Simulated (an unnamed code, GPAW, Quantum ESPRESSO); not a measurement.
# Monolayer T-SnO2: surface electronic structure, part 6 of 7

Wanted: the bands by layer, the work function or ionisation potential, and valence spectra of monolayer T-SnO2. Spin–orbit coupling is left out of the bands unless a step names it.

unnamed code, Quantum ESPRESSO 7.5 and GPAW 26.7.0; DFT, LDA, plane-wave PAW, default files, scalar-relativistic (the session's first sound run).

So far. Step 4 (Bands by layer): The largest force component on a free atom is 0.019 eV/Å, so the atoms are at rest for these settings too.

## Step 8: Quantum ESPRESSO: bands

Level of this step: DFT, LDA, plane waves, ultrasoft GBRV pseudopotentials, scalar-relativistic (Quantum ESPRESSO).

The bands are solved at chosen points on the fixed potential, and their plane-wave coefficients give each state's share by layer.

bands.in

```
&control
  calculation = 'bands'
  prefix = 'pes'
  outdir = './tmp'
  pseudo_dir = './pp'
  verbosity = 'high'
/
&system
  ibrav = 0
  nat = 3
  ntyp = 2
  ecutwfc = 40.0
  ecutrho = 200.0
  occupations = 'smearing'
  nbnd = 21
  smearing = 'fd'
  degauss = 0.00147
/
&electrons
  conv_thr = 1.8e-08
  mixing_beta = 0.3
  electron_maxstep = 120
  mixing_mode = 'local-TF'
  diago_full_acc = .true.
/
ATOMIC_SPECIES
O 15.9990 o_lda_v1.2.uspp.F.UPF
Sn 118.7100 sn_lda_v1.4.uspp.F.UPF
CELL_PARAMETERS angstrom
 3.158796978 0.000000000 0.000000000
 -1.579398489 2.735598429 -0.000000000
 0.000000000 -0.000000000 17.030746675
ATOMIC_POSITIONS crystal
O 0.000000000 0.000000000 0.558413074
Sn 0.333333333 0.666666667 0.500000000
O 0.666666667 0.333333333 0.441586926
K_POINTS crystal
48
 0.33333333 0.33333333 0.00000000 1
 0.31666667 0.31666667 0.00000000 1
 0.30000000 0.30000000 0.00000000 1
 0.28333333 0.28333333 0.00000000 1
 0.26666667 0.26666667 0.00000000 1
 0.25000000 0.25000000 0.00000000 1
 ! [... 40 more points ...]
 0.36666667 0.26666667 0.00000000 1
 0.35000000 0.30000000 0.00000000 1
```

Command:

```
$ OMP_NUM_THREADS=1 mpirun -n 4 pw.x -nk 4 -in bands.in > bands.out
```

Output:

```text
[banner, memory and clock lines left out]
Program PWSCF v.7.5 starts

          URL

     Atomic positions and unit cell read from directory:
     ./tmp/pes.save/

     Message from routine setup:
     using ibrav=0 with symmetry is DISCOURAGED, use correct ibrav instead

     G-vector sticks info

     bravais-lattice index     =            0
     lattice parameter (alat)  =       5.9693  a.u.
     unit-cell volume          =     993.1260 (a.u.)^3
     number of atoms/cell      =            3
     number of atomic types    =            2
     number of electrons       =        26.00
     number of Kohn-Sham states=           21
     kinetic-energy cutoff     =      40.0000  Ry
     charge density cutoff     =     200.0000  Ry
     Exchange-correlation=  SLA  PZ   NOGX NOGC
                           (   1   1   0   0   0   0   0)

     celldm(1)=   5.969261  celldm(2)=   0.000000  celldm(3)=   0.000000
     celldm(4)=   0.000000  celldm(5)=   0.000000  celldm(6)=   0.000000

     crystal axes: (cart. coord. in units of alat)
               a(1) = (   1.000000   0.000000   0.000000 )
               a(2) = (  -0.500000   0.866025  -0.000000 )
               a(3) = (   0.000000  -0.000000   5.391529 )

     reciprocal axes: (cart. coord. in units 2 pi/alat)
               b(1) = (  1.000000  0.577350  0.000000 )
               b(2) = ( -0.000000  1.154701  0.000000 )
               b(3) = ( -0.000000  0.000000  0.185476 )

     PseudoPot. # 1 for O  read from file:
     ./pp/o_lda_v1.2.uspp.F.UPF
     Pseudo is Ultrasoft + core correction, Zval =  6.0
     Generated by new atomic code, or converted to UPF format
     Using radial grid of  737 points,  5 beta functions with:
                l(1) =   0
                l(2) =   0
                l(3) =   1
                l(4) =   1
                l(5) =   2
     Q(r) pseudized with  8 coefficients,  rinner =    0.900   0.900   0.900
                                                       0.900   0.900

     PseudoPot. # 2 for Sn read from file:
     ./pp/sn_lda_v1.4.uspp.F.UPF
     Pseudo is Ultrasoft + core correction, Zval = 14.0
     Generated by new atomic code, or converted to UPF format
     Using radial grid of  891 points,  6 beta functions with:
                l(1) =   0
                l(2) =   0
                l(3) =   1
                l(4) =   1
                l(5) =   2
                l(6) =   2
     Q(r) pseudized with  8 coefficients,  rinner =    1.350   1.350   1.350
                                                       1.350   1.350

     atomic species   valence    mass     pseudopotential
     O                 6.00    15.99900     O ( 1.00)
     Sn               14.00   118.71000     Sn( 1.00)

     12 Sym. Ops., with inversion, found ( 6 have fractional translation)

                                    s                        frac. trans.

      isym =  1     identity

 cryst.   s( 1) = (     1          0          0      )
                  (     0          1          0      )
                  (     0          0          1      )

 cart.    s( 1) = (  1.0000000  0.0000000  0.0000000 )
                  (  0.0000000  1.0000000  0.0000000 )
                  (  0.0000000  0.0000000  1.0000000 )

      isym =  2     180 deg rotation - cart. axis [1,0,0]

 cryst.   s( 2) = (     1          0          0      )    f =(  0.3333333 )
                  (    -1         -1          0      )       ( -0.3333333 )
                  (     0          0         -1      )       (  0.0000000 )

 cart.    s( 2) = (  1.0000000  0.0000000  0.0000000 )    f =(  0.5000000 )
                  (  0.0000000 -1.0000000  0.0000000 )       ( -0.2886751 )
                  (  0.0000000  0.0000000 -1.0000000 )       (  0.0000000 )

      isym =  3     120 deg rotation - cryst. axis [0,0,1]

 cryst.   s( 3) = (     0          1          0      )
                  (    -1         -1          0      )
                  (     0          0          1      )

 cart.    s( 3) = ( -0.5000000 -0.8660254  0.0000000 )
                  (  0.8660254 -0.5000000  0.0000000 )
                  (  0.0000000  0.0000000  1.0000000 )

      isym =  4     120 deg rotation - cryst. axis [0,0,-1]

 cryst.   s( 4) = (    -1         -1          0      )
                  (     1          0          0      )
                  (     0          0          1      )

 cart.    s( 4) = ( -0.5000000  0.8660254  0.0000000 )
                  ( -0.8660254 -0.5000000  0.0000000 )
                  (  0.0000000  0.0000000  1.0000000 )

      isym =  5     180 deg rotation - cryst. axis [0,1,0]

 cryst.   s( 5) = (    -1         -1          0      )    f =(  0.3333333 )
                  (     0          1          0      )       ( -0.3333333 )
                  (     0          0         -1      )       (  0.0000000 )

 cart.    s( 5) = ( -0.5000000 -0.8660254  0.0000000 )    f =(  0.5000000 )
                  ( -0.8660254  0.5000000  0.0000000 )       ( -0.2886751 )
                  (  0.0000000  0.0000000 -1.0000000 )       (  0.0000000 )

      isym =  6     180 deg rotation - cryst. axis [1,1,0]

 cryst.   s( 6) = (     0          1          0      )    f =(  0.3333333 )
                  (     1          0          0      )       ( -0.3333333 )
                  (     0          0         -1      )       (  0.0000000 )

 cart.    s( 6) = ( -0.5000000  0.8660254  0.0000000 )    f =(  0.5000000 )
                  (  0.8660254  0.5000000  0.0000000 )       ( -0.2886751 )
                  (  0.0000000  0.0000000 -1.0000000 )       (  0.0000000 )

      isym =  7     inversion

 cryst.   s( 7) = (    -1          0          0      )    f =(  0.3333333 )
                  (     0         -1          0      )       ( -0.3333333 )
                  (     0          0         -1      )       (  0.0000000 )

 cart.    s( 7) = ( -1.0000000  0.0000000  0.0000000 )    f =(  0.5000000 )
                  (  0.0000000 -1.0000000  0.0000000 )       ( -0.2886751 )
                  (  0.0000000  0.0000000 -1.0000000 )       (  0.0000000 )

      isym =  8     inv. 180 deg rotation - cart. axis [1,0,0]

 cryst.   s( 8) = (    -1          0          0      )
                  (     1          1          0      )
                  (     0          0          1      )

 cart.    s( 8) = ( -1.0000000  0.0000000  0.0000000 )
                  (  0.0000000  1.0000000  0.0000000 )
                  (  0.0000000  0.0000000  1.0000000 )

      isym =  9     inv. 120 deg rotation - cryst. axis [0,0,1]

 cryst.   s( 9) = (     0         -1          0      )    f =(  0.3333333 )
                  (     1          1          0      )       ( -0.3333333 )
                  (     0          0         -1      )       (  0.0000000 )

[...]
k(   10) = (   0.1833333   0.3175426   0.0000000), wk =   0.0416667
        k(   11) = (   0.1666667   0.2886751   0.0000000), wk =   0.0416667
        k(   12) = (   0.1500000   0.2598076   0.0000000), wk =   0.0416667
        k(   13) = (   0.1333333   0.2309401   0.0000000), wk =   0.0416667
        k(   14) = (   0.1166667   0.2020726   0.0000000), wk =   0.0416667
        k(   15) = (   0.1000000   0.1732051   0.0000000), wk =   0.0416667
        k(   16) = (   0.0833333   0.1443376   0.0000000), wk =   0.0416667
[...]
cryst. coord.
[...]
k(   41) = (   0.4666667   0.0666667   0.0000000), wk =   0.0416667
        k(   42) = (   0.4500000   0.1000000   0.0000000), wk =   0.0416667
        k(   43) = (   0.4333333   0.1333333   0.0000000), wk =   0.0416667
        k(   44) = (   0.4166667   0.1666667   0.0000000), wk =   0.0416667
        k(   45) = (   0.4000000   0.2000000   0.0000000), wk =   0.0416667
        k(   46) = (   0.3833333   0.2333333   0.0000000), wk =   0.0416667
        k(   47) = (   0.3666667   0.2666667   0.0000000), wk =   0.0416667
        k(   48) = (   0.3500000   0.3000000   0.0000000), wk =   0.0416667

     Dense  grid:    47551 G-vectors     FFT dimensions: (  27,  27, 150)

     Smooth grid:    33669 G-vectors     FFT dimensions: (  27,  27, 135)

     The potential is recalculated from file :
     ./tmp/pes.save/charge-density

     negative rho (up, down):  2.507E-04 0.000E+00
     Starting wfcs are   17 randomized atomic wfcs +    4 random wfcs

     Band Structure Calculation
     Davidson diagonalization with overlap

     Computing kpt #:     1  of    12 on this pool

     Computing kpt #:     2  of    12 on this pool

     Computing kpt #:     3  of    12 on this pool

     Computing kpt #:     4  of    12 on this pool

     Computing kpt #:     5  of    12 on this pool

     Computing kpt #:     6  of    12 on this pool

     Computing kpt #:     7  of    12 on this pool

     Computing kpt #:     8  of    12 on this pool

     Computing kpt #:     9  of    12 on this pool

     Computing kpt #:    10  of    12 on this pool

     Computing kpt #:    11  of    12 on this pool

     Computing kpt #:    12  of    12 on this pool

     ethr =  6.92E-11,  avg # of iterations = 54.3

     End of band structure calculation

          k = 0.3333 0.5774 0.0000 (  4302 PWs)   bands (ev):

   -24.5211 -24.5211 -23.7738 -23.7738 -23.7084 -19.6917 -19.6917 -11.1776
    -8.2162  -8.2162  -7.2663  -4.6593  -4.6593   2.2405   5.5847   6.1751
     6.1751   8.3041   8.5074   8.5074  10.3743

          k = 0.3167 0.5485 0.0000 (  4302 PWs)   bands (ev):

   -24.5810 -24.4564 -23.7899 -23.7618 -23.7042 -19.8636 -19.5367 -11.1656
    -8.2815  -8.1703  -7.2130  -4.7142  -4.6109   2.2232   5.5218   5.9483
     6.4370   8.2147   8.3201   8.7520   9.9557

          k = 0.3000 0.5196 0.0000 (  4286 PWs)   bands (ev):

   -24.6290 -24.3940 -23.8041 -23.7605 -23.6916 -20.0503 -19.4021 -11.1266
    -8.3821  -8.0981  -7.0828  -4.7762  -4.5690   2.1748   5.3865   5.7244
     6.7023   8.0266   8.1319   9.0403   9.4391

          k = 0.2833 0.4907 0.0000 (  4278 PWs)   bands (ev):

   -24.6643 -24.3356 -23.8161 -23.7657 -23.6754 -20.2490 -19.2927 -11.0569
    -8.4769  -8.0032  -6.9137  -4.8427  -4.5362   2.1007   5.2094   5.5039
     6.9273   7.7760   7.9542   8.8977   9.2965

          k = 0.2667 0.4619 0.0000 (  4284 PWs)   bands (ev):

   -24.6864 -24.2822 -23.8258 -23.7735 -23.6605 -20.4559 -19.2122 -10.9545
    -8.5426  -7.8898  -6.7277  -4.9111  -4.5144   2.0050   5.0007   5.2888
     7.0980   7.4820   7.7619   8.4270   8.9373

          k = 0.2500 0.4330 0.0000 (  4268 PWs)   bands (ev):

   -24.6950 -24.2351 -23.8329 -23.7821 -23.6494 -20.6670 -19.1634 -10.8190
    -8.5671  -7.7622  -6.5371  -4.9785  -4.5049   1.8895   4.7679   5.0839
     7.1597   7.2212   7.5041   7.9915   8.7021

          k = 0.2333 0.4041 0.0000 (  4254 PWs)   bands (ev):

   -24.6901 -24.1952 -23.8373 -23.7904 -23.6439 -20.8779 -19.1476 -10.6514
    -8.5445  -7.6249  -6.3498  -5.0418  -4.5081   1.7535   4.5182   4.8961
     6.8213   7.1691   7.3182   7.5991   8.5540

          k = 0.2167 0.3753 0.0000 (  4240 PWs)   bands (ev):

   -24.6721 -24.1633 -23.8391 -23.7980 -23.6448 -21.0839 -19.1646 -10.4541
    -8.4727  -7.4822  -6.1715  -5.0982  -4.5235   1.5941   4.2580   4.7346
     6.4787   6.7941   7.2486   7.4084   8.3840

          k = 0.2000 0.3464 0.0000 (  4242 PWs)   bands (ev):

[...]
6.1438   6.4125   6.9363   7.4925   8.1432

          k = 0.1833 0.3175 0.0000 (  4238 PWs)   bands (ev):

[...]
5.8281   6.0423   6.6593   7.5169   7.9241

          k = 0.1667 0.2887 0.0000 (  4226 PWs)   bands (ev):

[...]
5.5440   5.6930   6.4178   7.3551   7.8824

          k = 0.1500 0.2598 0.0000 (  4218 PWs)   bands (ev):

[...]
5.3069   5.3699   6.2177   7.0975   7.9200

          k = 0.1333 0.2309 0.0000 (  4220 PWs)   bands (ev):

[...]
5.0767   5.1374   6.0724   6.8403   7.9196

          k = 0.1167 0.2021 0.0000 (  4222 PWs)   bands (ev):

[...]
4.8158   5.0421   6.0053   6.6054   7.8558

          k = 0.1000 0.1732 0.0000 (  4218 PWs)   bands (ev):

[...]
4.5890   4.9851   6.0407   6.3989   7.7425

          k = 0.0833 0.1443 0.0000 (  4198 PWs)   bands (ev):

[...]
4.3971   4.9270   6.1785   6.2231   7.6051

[...]
k = 0.4667 0.3464 0.0000 (  4256 PWs)   bands (ev):

[...]
7.2200   7.9440   8.4893   8.5204   8.9001

          k = 0.4500 0.3753 0.0000 (  4266 PWs)   bands (ev):

[...]
7.2494   7.8718   8.3673   8.5652   8.9815

          k = 0.4333 0.4041 0.0000 (  4260 PWs)   bands (ev):

[...]
7.2735   7.7485   8.3180   8.6233   9.0950

          k = 0.4167 0.4330 0.0000 (  4274 PWs)   bands (ev):

[...]
7.2377   7.6553   8.3249   8.6879   9.2401

          k = 0.4000 0.4619 0.0000 (  4270 PWs)   bands (ev):

   -24.7718 -24.1960 -23.8613 -23.6979 -23.6902 -20.4096 -19.1829 -11.0699
    -8.5391  -8.0922  -6.5881  -4.8528  -4.5481   1.9402   4.4652   6.1136
     7.0851   7.6845   8.3593   8.7462   9.4160

          k = 0.3833 0.4907 0.0000 (  4268 PWs)   bands (ev):

   -24.7138 -24.2853 -23.8395 -23.7180 -23.6954 -20.2270 -19.2823 -11.1073
    -8.4190  -8.1692  -6.8283  -4.8117  -4.5570   2.0678   4.8311   6.0708
     6.8698   7.8024   8.4014   8.7777   9.6213

          k = 0.3667 0.5196 0.0000 (  4290 PWs)   bands (ev):

   -24.6515 -24.3712 -23.8165 -23.7375 -23.7009 -20.0425 -19.4002 -11.1420
    -8.3060  -8.2168  -7.0463  -4.7632  -4.5790   2.1638   5.1865   6.0297
     6.6383   7.9715   8.4341   8.7559   9.8545

          k = 0.3500 0.5485 0.0000 (  4300 PWs)   bands (ev):

   -24.5867 -24.4506 -23.7937 -23.7562 -23.7059 -19.8622 -19.5369 -11.1676
    -8.2324  -8.2264  -7.2067  -4.7112  -4.6136   2.2217   5.4774   6.0297
     6.4053   8.1722   8.4452   8.6630  10.1128

     XML data file, pseudopotentials, collected wavefunctions

```

A(k,E), total over k along the path and E. Zero: valence-band maximum.

Ten even steps from '_' (0.02 eV⁻¹) to '@' (3.56 eV⁻¹), each cell a mean:
```
____________..::__________________..::..____________________
______________..::______________..::________________________
________________..::__________..::__________________________
__________________..::______::::____________________________
____________________..------..______________________________
____________________________________________________________
____________________________________________________________
____________________________________________________________
____________________________________________________________
............______________________________..................
**++++==--------------::::::----======++++++++++++++++++++**
..::::----====++++**##%%@@@@##++====----------------::::::..
________..::========++%%%%%%**====----------------::________
______..--::......==**==::--**++--::::::..........::::______
__..::::......--====..______..--==--::..____________..--..__
----....::--------..____________::--::----::......____..::--
::::::--::..::::____....::....____..--....::::::----::....::
**++--::::--::____::--::::::--::..__..--::..______..::++****
....::::::..__..::..__________..::..____..----::::----::....
____________..::..________________::..______......__________
__________..::______________________::::____________________
______..::::__________________________..::..________________
```
Columns: k along the path (Å⁻¹) from 0 to 3.14; rows upwards: E (eV) from -6.02 to 5.29.

Peaks of A(k,E) at the labelled points: for each region the eleven nearest the zero at most, each over 6 % of that point's highest, and the highest may be left out; weight and spread sum the levels within three half widths or 0.3 eV, so near peaks share levels. Peaks of the spectral function:

| point | weight on | E (eV) | A (1/eV) | weight near the peak | rms spread of levels (eV) |
| --- | --- | --- | --- | --- | --- |
| K | total | -3.72 | 3.255 | 2 | 0 |
| K | total | -2.76 | 1.745 | 1 | 0 |
| K | total | -0.16 | 3.202 | 2 | 0 |
| K | top | -3.72 | 0.142 | 0.087 | 0 |
| K | top | -2.76 | 0.067 | 0.037 | 0 |
| K | top | -0.16 | 0.298 | 0.187 | 0 |
| K | middle | -3.72 | 0.774 | 0.483 | 0 |
| K | middle | -2.78 | 0.154 | 0.074 | 0 |
| K | middle | -0.16 | 0.563 | 0.352 | 0 |
| Γ | total | -3.48 | 1.643 | 1 | 0 |
| Γ | total | -1.22 | 3.771 | 5 | 0.269 |
| Γ | total | -0.7 | 5.158 | 5 | 0.269 |
| Γ | total | 2.94 | 1.621 | 1 | 0 |
| Γ | top | -3.48 | 0.142 | 0.088 | 0 |
| Γ | top | -1.2 | 0.102 | 0.214 | 0.215 |
| Γ | top | -0.7 | 0.283 | 0.214 | 0.215 |
| Γ | top | 2.94 | 0.153 | 0.095 | 0 |
| Γ | middle | -3.48 | 0.466 | 0.289 | 0 |
| Γ | middle | -1.22 | 0.45 | 0.672 | 0.258 |
| Γ | middle | -0.7 | 0.756 | 0.672 | 0.258 |
| Γ | middle | 2.94 | 0.329 | 0.204 | 0 |
| M | total | -4.44 | 1.639 | 1 | 0 |
| M | total | -3.08 | 1.66 | 1 | 0 |
| M | total | -1.24 | 1.745 | 1 | 0 |
| M | total | -0.24 | 2.556 | 2 | 0.106 |
| M | top | -4.44 | 0.071 | 0.043 | 0 |
| M | top | -3.08 | 0.032 | 0.018 | 0 |
| M | top | -1.24 | 0.159 | 0.095 | 0 |
| M | top | -0.14 | 0.203 | 0.138 | 0.085 |
| M | middle | -4.44 | 0.326 | 0.199 | 0 |
| M | middle | -3.08 | 0.356 | 0.215 | 0 |
| M | middle | -1.24 | 0.359 | 0.212 | 0 |
| M | middle | -0.14 | 0.42 | 0.285 | 0.085 |

Levels are drawn here with a half width of 0.2 eV, so heights of A(k,E) don't compare between steps with other widths.

[end of part 6 of 7]

[Logs are printed without paths, hosts, clocks, repeated set-up lines and the standing remarks that a program may print on its own settings, such as how far it seeks lower states.]

[Hosts, paths, dates, database ids (printed as entryN), source tags and the programs' standing remarks are cut or masked in the printed files.]

[Maps of the electrostatic potential energy from the unnamed code leave out the sawtooth potential of an applied field or a dipole correction, so their vacuum need not be flat; work functions include it.]
